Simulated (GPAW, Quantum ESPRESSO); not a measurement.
Consider TiZnO3 (R3c).

```xyz
10
Lattice="2.5710 1.4843 4.6506 -2.5710 1.4843 4.6506 0.0000 -2.9687 4.6506" Properties=species:S:1:pos:R:3 pbc="T T T"
Zn    0.0000    0.0000   10.0495
Zn    0.0000    0.0000    3.0736
Ti    0.0000    0.0000   13.9376
Ti    0.0000    0.0000    6.9617
O    -1.5819   -0.1527    8.4187
O     0.9232   -1.2937    8.4187
O     0.6588    1.4463    8.4187
O    -0.9890    1.3317    6.0934
O    -0.6588   -1.5224    6.0934
O     1.6478    0.1907    6.0934
```

Absorber: atom 3, with 3 O at 1.87 Å and 3 O at 2.16 Å (distorted octahedral, site symmetry 3). Method: Quantum ESPRESSO XSpectra, LDA, full core hole (charged cell), 10-atom cell with 5.1 Å between holes, 5×5×5 k points, dipole transitions, Lorentzian half width 0.47 eV up to 4 eV, rising linearly to 4 eV at 25 eV (counted from xe0, 0.6 eV below the zero used here).

**Question.** Predict the near-edge structure at the Ti K edge.

Main maxima up to 30 eV above the zero (height): 2.0 eV (0.42), 4.6 eV (0.31) and 17.8 eV (2.15). A K edge sees empty p states. The first eV above the zero hold little dipole weight, as the lowest empty bands are of d character; the main edge, of 4p character, rises through 0.6 near 10 eV above the zero. The total-energy difference plus the lowest empty eigenvalue puts the zero at 4972.44 eV. One term is added: -22.68 eV, since the hole is spin-paired here and a spin-polarised one costs that much less in the free atom (computed apart). The photon energy is then 4949.76 eV. The tabulated edge of the element is 4966 eV. The functional and the charged cell's background leave an error in such absolute values: in the free atom LDA prices this hole 13.2 eV below PBE (computed apart), and PBE is itself good to a few eV.

The Ti K spectrum (energy from the lowest empty level; intensity scaled to a mean of 1 over the first 20 eV; the points at xe0, where the cut of filled states can leave a spike, are interpolated; polarised curves are means over the symmetry-equivalent atoms):

| E (eV) | isotropic | ε ⊥ c | ε ∥ c |
| --- | --- | --- | --- |
| -2.0 | 0.03 | 0.03 | 0.03 |
| -1.4 | 0.04 | 0.04 | 0.03 |
| -0.8 | 0.05 | 0.05 | 0.04 |
| -0.2 | 0.08 | 0.08 | 0.07 |
| 0.4 | 0.12 | 0.13 | 0.09 |
| 1.0 | 0.16 | 0.21 | 0.08 |
| 1.6 | 0.37 | 0.50 | 0.12 |
| 2.2 | 0.40 | 0.51 | 0.18 |
| 2.8 | 0.32 | 0.40 | 0.15 |
| 3.4 | 0.20 | 0.24 | 0.10 |
| 4.0 | 0.23 | 0.28 | 0.14 |
| 4.6 | 0.31 | 0.35 | 0.21 |
| 5.2 | 0.26 | 0.29 | 0.21 |
| 5.8 | 0.23 | 0.23 | 0.21 |
| 6.4 | 0.23 | 0.22 | 0.23 |
| 7.0 | 0.26 | 0.25 | 0.29 |
| 7.6 | 0.33 | 0.30 | 0.38 |
| 8.2 | 0.41 | 0.37 | 0.48 |
| 8.8 | 0.48 | 0.44 | 0.56 |
| 9.4 | 0.55 | 0.51 | 0.64 |
| 10.0 | 0.64 | 0.58 | 0.75 |
| 10.6 | 0.75 | 0.66 | 0.92 |
| 11.2 | 0.89 | 0.77 | 1.13 |
| 11.8 | 1.07 | 0.91 | 1.39 |
| 12.4 | 1.28 | 1.09 | 1.67 |
| 13.0 | 1.49 | 1.28 | 1.92 |
| 13.6 | 1.67 | 1.46 | 2.08 |
| 14.2 | 1.80 | 1.61 | 2.17 |
| 14.8 | 1.88 | 1.72 | 2.21 |
| 15.4 | 1.95 | 1.83 | 2.20 |
| 16.0 | 2.02 | 1.95 | 2.16 |
| 16.6 | 2.08 | 2.06 | 2.12 |
| 17.2 | 2.13 | 2.15 | 2.07 |
| 17.8 | 2.15 | 2.21 | 2.02 |
| 18.4 | 2.13 | 2.21 | 1.98 |
| 19.0 | 2.09 | 2.16 | 1.95 |
| 19.6 | 2.03 | 2.09 | 1.91 |
| 20.2 | 1.96 | 2.00 | 1.89 |
| 20.8 | 1.90 | 1.92 | 1.87 |
| 21.4 | 1.85 | 1.85 | 1.85 |
| 22.0 | 1.80 | 1.79 | 1.83 |
| 22.6 | 1.77 | 1.75 | 1.80 |
| 23.2 | 1.73 | 1.71 | 1.78 |
| 23.8 | 1.70 | 1.68 | 1.74 |
| 24.4 | 1.67 | 1.65 | 1.71 |
| 25.0 | 1.64 | 1.62 | 1.67 |
| 25.6 | 1.61 | 1.60 | 1.63 |
| 26.2 | 1.58 | 1.57 | 1.60 |
| 26.8 | 1.56 | 1.56 | 1.57 |
| 27.4 | 1.55 | 1.55 | 1.54 |
| 28.0 | 1.55 | 1.56 | 1.53 |
| 28.6 | 1.55 | 1.57 | 1.52 |
| 29.2 | 1.56 | 1.59 | 1.51 |
| 29.8 | 1.58 | 1.62 | 1.50 |
| 30.4 | 1.61 | 1.66 | 1.50 |
| 31.0 | 1.63 | 1.69 | 1.50 |
| 31.6 | 1.65 | 1.72 | 1.50 |

Quadrupole 1s→3d transitions, which feed the pre-edge, are not in the dipole spectrum. The holes are only 5.1 Å apart, so the shape is probably not converged with cell size; no larger cell was run here. The structure is a computed Materials Project entry and may be a hypothetical form.

What the underlying runs cost (LDA, TiZnO3, 10 atoms, cutoff 47 Ry), on shared hosts:

| program | run | k-mesh | core hole | hardware | wall time |
| --- | --- | --- | --- | --- | --- |
| Quantum ESPRESSO's pw.x | SCF | 6×6×6 | – | 4 MPI ranks of Intel Xeon 6975P-C (Granite Rapids) | 75 s |
| Quantum ESPRESSO's pw.x | SCF | 5×5×5 | FCH | 4 MPI ranks of Intel Xeon 6975P-C (Granite Rapids) | 61 s |
| Quantum ESPRESSO's xspectra.x | a stored spectrum broadened anew | 5×5×5 | FCH | 1 thread of Intel Xeon 6975P-C (Granite Rapids) | 4.1 s |

Each time is that of one step. Some steps read the files of earlier runs, which need not all be listed here.

[Banner, clock and machine lines of the logs are left out without a mark of their own.]

[Logs are printed without paths, hosts, clocks, repeated set-up lines and the standing remarks that a program may print on its own settings, such as how far it seeks lower states.]

[Hosts, paths, dates, database ids (printed as entryN), source tags and the programs' standing remarks are cut or masked in the printed files.]

[Lists of maxima count a maximum above −3 eV only where it reaches 4 % of the highest in the window and stands out from its surroundings by 2 % of it (1.5 % where it reaches 55 %); shoulders and weaker maxima are passed over, and of the rest the first, up to two pre-edge ones and the few strongest are named.]

[This study's Quantum ESPRESSO runs used version 7.5.]
